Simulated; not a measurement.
## TiO2 (Anatase, I4_1/amd): pressure against volume, fitted and tested on a withheld row

System: TiO2 (Anatase, I4_1/amd), 4 O and 2 Ti in the cell. From the study “Phonons of TiO2 (Anatase, I4_1/amd) against volume”.

Method: DFT LDA, scalar-relativistic, plane waves, PAW; PAW set soft_1. Settings shared by all rows: cutoff 420 eV. The PAW files were made for PBE; the program adapts parts of them to the functional of the run, but their partial waves stay those of PBE, an approximation that was not tested in this session. Only the zone centre was solved, so an instability at another wavevector cannot show here.

Each row is one cell with its response, relaxed at fixed volume as far as symmetry leaves anything free; energies are extrapolated to zero smearing, and E0 is that at rest; the axis is the Cartesian z axis of the cell; shape and atoms are relaxed in each cell where symmetry leaves them free.

Results; the value marked ? is withheld:

```
volume (Å³/atom)  pressure (GPa)
          9.9219           22.00
          10.142           17.08
          10.363           12.45
          10.583            8.09
          10.804            3.93
          10.914            1.94
          11.024            0.00
          11.245           -3.72
          11.465           -7.20
          11.686               ?
```

Fit the rows given and predict the pressure at volume = 11.686 Å³/atom.

**Law.** The bulk modulus is B = −dP/d ln V, and it changes with volume, so the pressure is fitted as a parabola in u = ln(V/10.914). In symbols, P = c0 + c1 u + c2 u², with pressure in GPa.

**Fit.** Least squares on 9 rows gives c0 = 1.9375, c1 = -194.097 and c2 = 171.241.

```
volume (Å³/atom)          u  computed     fit  computed − fit
          9.9219  -0.095302     22.00  21.991           0.009
          10.142  -0.073361     17.08  17.098          -0.018
          10.363  -0.051805     12.45  12.452          -0.002
          10.583  -0.030797      8.09   8.078           0.012
          10.804   -0.01013      3.93   3.921           0.009
          10.914          0      1.94   1.938           0.002
          11.024   0.010028      0.00   0.008          -0.008
          11.245   0.029877     -3.72  -3.709          -0.011
          11.465   0.049253     -7.20  -7.207           0.007
```

At V = 10.914, where u = 0, the slope gives B = −dP/d ln V = 194 GPa. The fit crosses zero pressure at u = 0.0101, V = 11.02 Å³/atom.

**Prediction.** At volume = 11.686 Å³/atom, u = 0.068345, so the law predicts -10.528 GPa. The computed value is -10.42 GPa, 0.108 above the prediction (1.0 % of it). The row lies beyond the fitted rows, so this is an extrapolation. The miss is 11 times the rms residual of the fit, 0.010.

Wall times in the study that this comes from, which may hold more runs than are used here (LDA, TiO2, 6 atoms, cutoff 420 eV), all on 4 threads of Intel Xeon Platinum 8375C at 2.90GHz (Ice Lake), shared host:

| run | k-mesh | runs | wall time |
| --- | --- | --- | --- |
| cell relaxation | 10×10×10 | 1 | 18 s |
| cell relaxation | 12×12×12 | 10 | 8.2 to 38 s each |
| DFPT phonons and Raman tensors | 12×12×12 | 1 | 11 min |
| DFPT phonons | 12×12×12 | 9 | 5.4 to 7 min each |

[Logs are printed without paths, hosts, clocks, repeated set-up lines and the standing remarks that a program may print on its own settings, such as how far it seeks lower states.]

[Hosts, paths, dates, database ids (printed as entryN), source tags and the programs' standing remarks are cut or masked in the printed files.]
